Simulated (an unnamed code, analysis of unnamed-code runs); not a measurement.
## monolayer Ta3SBr7 with V_Ta (site 1)

We look for the structure, spin, formation energy and gap states of neutral V_Ta (site 1) in monolayer Ta3SBr7. Model: a cell of 44 host atoms with 1 Ta taken out.

Method: plane-wave PAW DFT, PBE; supercells relaxed in a periodic cell with vacuum, the primitive cell and the final single points with the Coulomb interaction cut along the normal, in the unnamed code.

## 1. The starting structure

The cell holds 43 atoms: 11 Ta, 4 S and 28 Br. Cell: a = 14.307 Å, b = 14.308 Å, c = 34.000 Å, α = 90.0°, β = 90.0°, γ = 120.0°. It derives from Ta3SBr7 (Ta3SBr7 monolayer (from Cm)), repeated 2×2×1. Vacuum lies along c. Nearest the centre at fractional (0.500, 0.499, 0.500): S36 at 2.41 Å, Br42 at 2.57 Å, Br21 at 2.57 Å, Br29 at 2.70 Å, Br9 at 2.70 Å, Br5 at 2.84 Å, Ta35 at 2.88 Å, Ta34 at 2.88 Å.

Structure file:

```xyz
43
Lattice="14.3069 0.0000 0.0000 -7.1535 12.3909 0.0000 0.0000 0.0000 34.0000" Properties=species:S:1:pos:R:3
Ta    7.1535   -0.0107   16.9909
Ta   -1.4398    2.4833   16.9907
Ta    1.4398    2.4833   16.9907
S     0.0000    1.6521   18.7339
Br    3.5767    3.7170   15.5919
Br    3.5767    1.6327   18.4044
Br    0.0000    3.7293   15.2661
Br   -1.7713    4.7596   18.4040
Br    1.7713    4.7596   18.4040
Br    1.7993    0.6129   15.2667
Br    5.3541    0.6129   15.2667
Ta   -5.0166    8.6787   16.9907
Ta   -2.1369    8.6787   16.9907
S    -3.5767    7.8476   18.7339
Br    0.0000    9.9124   15.5919
Br    0.0000    7.8281   18.4044
Br   -3.5767    9.9247   15.2661
Br   -5.3481   10.9550   18.4040
Br   -1.8054   10.9550   18.4040
Br   -1.7774    6.8084   15.2667
Br    1.7774    6.8084   15.2667
Ta   14.3069   -0.0107   16.9909
Ta    5.7136    2.4833   16.9907
Ta    8.5933    2.4833   16.9907
S     7.1535    1.6521   18.7339
Br   10.7302    3.7170   15.5919
Br   10.7302    1.6327   18.4044
Br    7.1535    3.7293   15.2661
Br    5.3821    4.7596   18.4040
Br    8.9248    4.7596   18.4040
Br    8.9528    0.6129   15.2667
Br   12.5076    0.6129   15.2667
Ta   10.7302    6.1848   16.9909
Ta    2.1369    8.6787   16.9907
Ta    5.0166    8.6787   16.9907
S     3.5767    7.8476   18.7339
Br    7.1535    9.9124   15.5919
Br    7.1535    7.8281   18.4044
Br    3.5767    9.9247   15.2661
Br    1.8054   10.9550   18.4040
Br    5.3481   10.9550   18.4040
Br    5.3761    6.8084   15.2667
Br    8.9309    6.8084   15.2667
```

The cell's shortest repeat is 14.3 Å.

## 2. The perfect sheet

One layer is cut from the bulk crystal and relaxed, atoms and in-plane cell, with the Coulomb interaction cut along the normal so that the layer doesn't feel its images.

The input, cell/input.yaml:

```yaml
crystal:
  lattice:
    - [7.124917, 0.0, 0.0]
    - [-3.562458, 6.171752, 0.0]
    - [0.0, 0.0, 27.451891]
  atoms:
    - { symbol: Ta, position: [1.0, 0.0, 0.4995555] }
    - { symbol: Ta, position: [5.89e-05, 0.4001183, 0.4993848] }
    - { symbol: Ta, position: [0.4000594, 0.4001183, 0.4993848] }
    - { symbol: S, position: [0.1337168, 0.2674337, 0.5628717] }
    - { symbol: Br, position: [0.8001418, 0.6002836, 0.448797] }
    - { symbol: Br, position: [0.6316602, 0.2633203, 0.5511661] }
    - { symbol: Br, position: [0.3011948, 0.6023896, 0.4371283] }
    - { symbol: Br, position: [0.1367289, 0.7683003, 0.5513026] }
    - { symbol: Br, position: [0.6315713, 0.7683003, 0.5513026] }
    - { symbol: Br, position: [0.3012393, 0.0980379, 0.4374501] }
    - { symbol: Br, position: [0.7967987, 0.0980379, 0.4374501] }
  periodic: [true, true, false]
basis:
  ecutwfc: 420
  xc_grid: 2
hamiltonian:
  xc: pbe
kpoints:
  mp_grid: { grid: [6, 6, 1] }
scf:
  occupations: { method: fermi_dirac, width: 0.02 }
  max_iter: 60
relax:
  f_tol: 0.005
  max_steps: 60
  cell: {}
output:
  forces: true
checkpoint:
  write: "../cell.run"
  compress: false
  write_wavefunctions: false
  write_every: 100000
```

Launch:

```bash
$ dft run input.yaml --threads 4 --pin off --max-ram 10362MiB --backend cpu --events-out ev --progress --plain --runs-dir out
```

Numbers of over 12 decimals in the logs are rounded to 6 here.

What it wrote:

```text
[... repeated set-up lines and file paths are left out, and long positions are rounded to six places ...]
Warning: crystal.periodic: the lattice vector that does not repeat stood 0.000° off the slab's normal, 27.452 Å along it as the deck builds it. [...]
crystal.periodic: the lattice vector that does not repeat stood 0.000° off the slab's normal, 27.452 Å along it as the deck builds it. [...]
Engine: dft, aarch64-unknown-linux-gnu
Pseudopotentials: kind: paw
Pseudopotential: Ta, paw, valence charge 13, recommended cutoff 420 eV (normal), Ta.paw
Pseudopotential: S, paw, valence charge 6, recommended cutoff 420 eV (normal), S.paw
Pseudopotential: Br, paw, valence charge 7, recommended cutoff 420 eV (normal), Br.paw
Functional definition: PBE
  parameter kappa = 0.804
  parameter beta = 0.066725
  exchange = pbe_x(kappa = kappa, mu = beta*pi^2/3)
  correlation = pbe_c(beta = beta)
Crystal: 11 atoms, lattice volume = 1350.144 Å³
Basis set: ecut = 420 eV, 26385 PW (Γ), exchange–correlation on 96×96×432 points (8 copies of the dense FFT grid, shifted against one another)
Bands: 58, of which v1, the nominal top of the filled ones, is band 47 counted from 1 (46 counted from 0)
Symmetry: 2 space group operations
Space group: Cm (ITA 8), of the structure as read, at distance tolerance 1.1e-4 Å
k-points: 13 of 36 (time reversal used)
Non-local potential: Ta, projectors of the file, l = 0: 3, l = 1: 2, l = 2: 2, l = 3: 1
Non-local potential: S, projectors of the file, l = 0: 2, l = 1: 2, l = 2: 2
Non-local potential: Br, projectors of the file, l = 0: 2, l = 1: 2, l = 2: 2
PAW form: soft (Blöchl's): semilocal exchange-correlation on the pseudo side does not see the compensation charge
PAW one-centre angular grid: Ta, 590 points (default); XC on 64 Gauss nodes
PAW one-centre angular grid: S, 110 points (default); XC on 64 Gauss nodes
PAW one-centre angular grid: Br, 110 points (default); XC on 64 Gauss nodes
Initial density: superposition of atomic densities (neutral atoms: chi_scale 0, normalization atom), corrected by the library's trained network
Initial wavefunctions: pseudopotential atomic-orbital guess
Functional: x = pbe(κ = 0.804, μ = 0.219515), c = pbe(β = 0.066725)
SCF iter   1: F=—  HF=-50191.282436 eV  |F-HF|=—  |Δ(HF+E_count)|=         —  Δρ=2.46e-3  dr2=9.98e-2  ethr=1.77e-3  ⟨swp⟩=11.3  Hψ=4458  notcnv=0  defer=18
preconditioner: auto → Resta (q_TF=auto, 1.750 Å⁻¹)  ε∞=1.9  [insulator: Δε(μ)=0.939 eV  Ē_g=8.932 eV  σ=0.020 eV  W_gap=1.00  n_scr=94 (ndim 8)  ℏωp=8.5 eV  f_vac=0.768  D(μ)=0.00/eV (n_scr^D=0)  ε∞_Penn≈1.9  vacuum switching on, ρ_ref=5.8e-3 e/Å³]
[...]
basis re-selected at this cell: Δ(F+E_penalty+E_count) = -3.088e-4 eV, ΔP = +0.000 N/m vs the last step (what re-selecting the basis moved, of the pressure what is left beyond the Pulay correction that the steps carried, after the strain that the cell walked [...]
SCF converged after 8 iterations
Free energy (F): -50191.297581 eV
Harris-Foulkes:  -50191.297581 eV  (|F-HF|=1.76e-8)
Internal energy: -50191.297581 eV  (E = F + TS)
E sigma→0 (E₀):  -50191.297581 eV
Fermi energy:    -4.679367 eV
--- Per-component energies (eV) ---
  E_band       = -1936.932629
  E_kinetic    = 2137.270345
  E_local      = -115867.443273  (includes V_loc(G=0)·N_el)
  E_nonlocal   = 564.004371
  E_hartree    = 56538.110706
  E_xc         = -2601.211249
  E_vxc        = -1421.190587  (∫ρ·V_xc dr)
  E_paw        = -41517.299628  (= ΣΔE_a)
  E_vpaw       = -425.795527  (= ΣTr[D̂ρ^β])
  E_aug_tail   = 0.000455  (compensation charges beyond the density's cutoff)
  E_ewald      = 50555.270692
  E_smearing   = -0.000000  (= −TS)
  E_closure    = 0.000000  (closes the sum)
  Σ components = -50191.297581   (vs F -50191.297581, Δ=0.00e0)
--- Forces (eV/Å), atoms counted from 1 ---
  atom   1  Ta     0.00000000     0.00140698     0.00015337
  atom   2  Ta     0.00163515    -0.00063429     0.00047756
  atom   3  Ta    -0.00163515    -0.00063429     0.00047756
  atom   4  S     -0.00000000    -0.00079138     0.00198896
  atom   5  Br     0.00000000     0.00056564    -0.00343184
  atom   6  Br    -0.00000000    -0.00394465    -0.00058755
  atom   7  Br     0.00000000     0.00454780     0.00088008
  atom   8  Br     0.00343160     0.00148816    -0.00019268
  atom   9  Br    -0.00343160     0.00148816    -0.00019268
  atom  10  Br     0.00359686    -0.00174587     0.00021324
  atom  11  Br    -0.00359686    -0.00174587     0.00021324
  max |Σ_I F_I| component: 7.62e-7 eV/Å
--- 2D stress c σ (N/m, compression-positive) ---
        0.001266      -0.000000       0.000000
       -0.000000      -0.000955       0.000000
        0.000000       0.000000      -0.000000
  P = ½ c Tr σ = 0.0002 N/m
--- Relaxed structure (5 steps of the walk, 4 accepted, 1 SCFs on fresh bases) ---
  F+E_penalty+E_count = -50191.29758067 eV   max|allowed force component| = 4.548e-3 eV/Å   (the final SCF, on the basis selected at the relaxed cell)
  cell:  # Å, volume = 1360.7595 Å³
    - [7.153469, -2.897665645254953e-7, 0]
    - [-3.576734, 6.195448, 0]
    - [0, 0, 30.703788]
  atoms:
    - { symbol: Ta, position: [0.999139, -0.001721, 0.446824] }
    - { symbol: Ta, position: [-0.000869, 0.400820, 0.446818] }
    - { symbol: Ta, position: [0.401689, 0.400820, 0.446818] }
    - { symbol: S, position: [0.133336, 0.266672, 0.503591] }
    - { symbol: Br, position: [0.799977, 0.599955, 0.401258] }
    - { symbol: Br, position: [0.631763, 0.263526, 0.492859] }
    - { symbol: Br, position: [0.300967, 0.601935, 0.390648] }
    - { symbol: Br, position: [0.136501, 0.768238, 0.492847] }
    - { symbol: Br, position: [0.631737, 0.768238, 0.492847] }
    - { symbol: Br, position: [0.300999, 0.098928, 0.390666] }
    - { symbol: Br, position: [0.797929, 0.098928, 0.390666] }
```

Wall time 2.9 min (4 threads of Arm Neoverse V1, shared host); peak memory 2.3 GiB.

The in-plane vectors went from 7.125 and 7.126 Å, as in the bulk, to 7.153 and 7.154 Å; the layer is 3.47 Å thick between its outer atoms.

## 3. Does the sheet stay flat and symmetric?

The defect-free supercell is relaxed from atoms displaced by 0.08 Å at random. A buckling or a charge-density wave of the sheet itself would otherwise be counted to the defect.

The input, pristine.relax/input.yaml:

```yaml
crystal:
  lattice:
    - [14.3069389977, -5.795e-07, 0.0]
    - [-7.1534689969, 12.3908952672, 0.0]
    - [0.0, 0.0, 15.0]
  atoms:
    - { symbol: Ta, position: [0.4995696694, -0.0008606613, 0.4993946536] }
    - { symbol: Ta, position: [-0.0004342961, 0.2004102279, 0.4993824328] }
    - { symbol: Ta, position: [0.200844524, 0.2004102279, 0.4993824328] }
    - { symbol: S, position: [0.0666679023, 0.1333358046, 0.615592588] }
[... 34 atom lines left out ...]
    - { symbol: Br, position: [0.8158815501, 0.6317631002, 0.5936243599] }
    - { symbol: Br, position: [0.6504836655, 0.800967331, 0.384407412] }
    - { symbol: Br, position: [0.5682504185, 0.8841191404, 0.5935999752] }
    - { symbol: Br, position: [0.8158687219, 0.8841191404, 0.5935999752] }
    - { symbol: Br, position: [0.6504995756, 0.549464233, 0.3844441582] }
    - { symbol: Br, position: [0.8989646574, 0.549464233, 0.3844441582] }
basis:
  ecutwfc: 420
  xc_grid: 2
hamiltonian:
  xc: pbe
kpoints:
  mp_grid: { grid: [1, 1, 1] }
scf:
  occupations: { method: fermi_dirac, width: 0.01 }
  max_iter: 60
output:
  forces: true
relax:
  f_tol: 0.015
  max_steps: 100
  random_displacement: { amplitude: 0.08, seed: 721 }
```

What it wrote:

```text
[...]
Crystal: 44 atoms, lattice volume = 2659.137 Å³
Basis set: ecut = 420 eV, 51933 PW (Γ), exchange–correlation on 192×192×216 points (8 copies of the dense FFT grid, shifted against one another)
Bands: 232, of which v1, the nominal top of the filled ones, is band 188 counted from 1 (187 counted from 0)
Symmetry: 1 space group operations
k-points: 1
[...]
SCF iter   1: F=—  HF=-200763.798317 eV  |F-HF|=—  |Δ(HF+E_count)|=         —  Δρ=3.86e-3  dr2=6.48e-1  ethr=1.77e-3  ⟨swp⟩=7.0  Hψ=1010  notcnv=0  defer=10
[...]
SCF iter  11: F=-200763.718095 eV  HF=-200763.718096 eV  |F-HF|=2.65e-7  |Δ(HF+E_count)|=   9.80e-7  Δρ=4.13e-6  dr2=8.49e-7  ethr=1.50e-9  ⟨swp⟩=4.0  Hψ=699  notcnv=0
SCF 1 converged in 11 iterations: F = -200763.718095 eV  dr2 = 8.49e-7
[...]
- { symbol: Br, position: [0.399094, 0.050477, 0.383887] }
    - { symbol: Ta, position: [0.499765, 0.500169, 0.498502] }
    - { symbol: Ta, position: [-0.000123, 0.701501, 0.498495] }
    - { symbol: Ta, position: [0.201164, 0.701479, 0.498544] }
    - { symbol: S, position: [0.066938, 0.634403, 0.614684] }
    - { symbol: Br, position: [0.400336, 0.801125, 0.405300] }
[...]
- { symbol: Ta, position: [0.999714, 0.000121, 0.498461] }
    - { symbol: Ta, position: [0.499770, 0.201465, 0.498528] }
    - { symbol: Ta, position: [0.701116, 0.201580, 0.498527] }
    - { symbol: S, position: [0.566907, 0.134398, 0.614699] }
[...]
- { symbol: Ta, position: [0.999869, 0.500196, 0.498531] }
    - { symbol: Ta, position: [0.499888, 0.701529, 0.498498] }
    - { symbol: Ta, position: [0.701079, 0.701406, 0.498447] }
    - { symbol: S, position: [0.566964, 0.634357, 0.614646] }
[...]
- { symbol: Br, position: [0.568485, 0.885159, 0.592853] }
    - { symbol: Br, position: [0.816120, 0.885079, 0.592786] }
    - { symbol: Br, position: [0.650703, 0.550402, 0.383798] }
    - { symbol: Br, position: [0.899207, 0.550496, 0.383895] }
[key lines of the parts left out:]
SCF converged after 3 iterations
Free energy (F): -200764.997223 eV
Fermi energy:    0.537473 eV
```

Run time: 72 s. Hardware: 4 threads; peak memory 2.3 GiB; 4.7 min of CPU time.

At the zone centre alone the symmetric supercell lies within 5 meV an atom of the primitive cell's dense mesh.

It returns to the energy of the symmetric cell, so the symmetric sheet is kept as the host.

## 4. Band edges against the vacuum level

With the interaction cut along the normal, the potential far from the sheet is the zero of energy, so band edges and defect states of different cells share one scale, as long as a cell has no dipole along the normal.

The input, host/input.yaml:

```yaml
crystal:
  lattice:
    - [7.1534694989, -2.898e-07, 0.0]
    - [-3.5767344985, 6.1954476336, 0.0]
    - [0.0, 0.0, 34.0]
  atoms:
    - { symbol: Ta, position: [0.9991393387, -0.0017213226, 0.4997329354] }
    - { symbol: Ta, position: [-0.0008685922, 0.4008204559, 0.4997275439] }
    - { symbol: Ta, position: [0.4016890481, 0.4008204559, 0.4997275439] }
    - { symbol: S, position: [0.1333358046, 0.2666716092, 0.55099673] }
    - { symbol: Br, position: [0.7999773229, 0.5999546458, 0.458584091] }
    - { symbol: Br, position: [0.6317631002, 0.2635262003, 0.5413048646] }
    - { symbol: Br, position: [0.300967331, 0.6019346619, 0.44900327] }
    - { symbol: Br, position: [0.1365008369, 0.7682382808, 0.5412941067] }
    - { symbol: Br, position: [0.6317374439, 0.7682382808, 0.5412941067] }
    - { symbol: Br, position: [0.3009991511, 0.098928466, 0.4490194816] }
    - { symbol: Br, position: [0.7979293148, 0.098928466, 0.4490194816] }
  periodic: [true, true, false]
basis:
  ecutwfc: 420
  xc_grid: 2
hamiltonian:
  xc: pbe
kpoints:
  mp_grid: { grid: [2, 2, 1] }
  band_path: { path: [VBM, CBM], npoints: 1 }
scf:
  occupations: { method: fixed }
  max_iter: 60
output:
  forces: true
  eigenvalues: true
  write_potential: true
  volumetric_format: npy
```

What it wrote:

```text
[...]
Crystal: 11 atoms, lattice volume = 1506.844 Å³
Basis set: ecut = 420 eV, 29339 PW (Γ), exchange–correlation on 96×96×480 points (8 copies of the dense FFT grid, shifted against one another)
Bands: 58, of which v1, the nominal top of the filled ones, is band 47 counted from 1 (46 counted from 0)
Symmetry: 2 space group operations
[...]
k-points: 3 of 4
[...]
SCF iter   1: F=—  HF=-50191.239012 eV  |F-HF|=—  |Δ(HF+E_count)|=         —  Δρ=2.37e-3  dr2=9.68e-2  ethr=1.77e-3  ⟨swp⟩=8.0  Hψ=867  notcnv=0  defer=26
[...]
SCF iter  10: F=-50191.238510 eV  HF=-50191.238510 eV  |F-HF|=6.48e-8  |Δ(HF+E_count)|=   3.34e-7  Δρ=1.09e-6  dr2=1.97e-8  ethr=1.06e-10  ⟨swp⟩=32.3  Hψ=2369  notcnv=0
SCF 1 converged in 10 iterations: F = -50191.238510 eV  dr2 = 1.97e-8
[...]
NSCF: frozen V_eff on 13 k-points
[...]
SCF converged after 10 iterations
Free energy (F): -50191.238510 eV
[...]
Internal energy: -50191.238510 eV  (E = F + TS)
E sigma→0 (E₀):  -50191.238510 eV
Fermi energy:    -5.117304 eV
[...]
--- Forces (eV/Å), atoms counted from 1 ---
  atom   1  Ta     0.00000000     0.00203439    -0.00085939
  atom   2  Ta     0.00215186    -0.00097259    -0.00052035
  atom   3  Ta    -0.00215186    -0.00097259    -0.00052035
  atom   4  S     -0.00000000    -0.00079904    -0.01740068
  atom   5  Br     0.00000000     0.00056839    -0.00537574
  atom   6  Br    -0.00000000    -0.00161662    -0.00773128
  atom   7  Br     0.00000000     0.00185246     0.01612111
  atom   8  Br     0.00142659     0.00034386    -0.00734387
  atom   9  Br    -0.00142659     0.00034386    -0.00734387
  atom  10  Br     0.00125338    -0.00040694     0.01548880
  atom  11  Br    -0.00125338    -0.00040694     0.01548880
  max |Σ_I F_I| component: 3.18e-5 eV/Å
--- Band table (eV) ---
[...]
[... further k-points left out ...]
  ° read free of the cell's end (the report's vacuum.weakly_bound_levels)
```

Wall time 77 s (4 threads); peak memory 2.5 GiB.

The column dr2 measures how far the density is from self-consistency, as an energy; F and HF (Harris–Foulkes) agree once it is small.

The band edges were searched for over the zone, on the density of this mesh. The valence top lies 5.12 eV and the conduction bottom 4.25 eV below the vacuum level: a gap of 0.87 eV.

[end of part 1 of 3]

[Logs are printed without paths, hosts, clocks, repeated set-up lines and the standing remarks that a program may print on its own settings, such as how far it seeks lower states.]

[Hosts, paths, dates, database ids (printed as entryN), source tags and the programs' standing remarks are cut or masked in the printed files.]

[Maps of the electrostatic potential energy from the unnamed code leave out the sawtooth potential of an applied field or a dipole correction, so their vacuum need not be flat.]
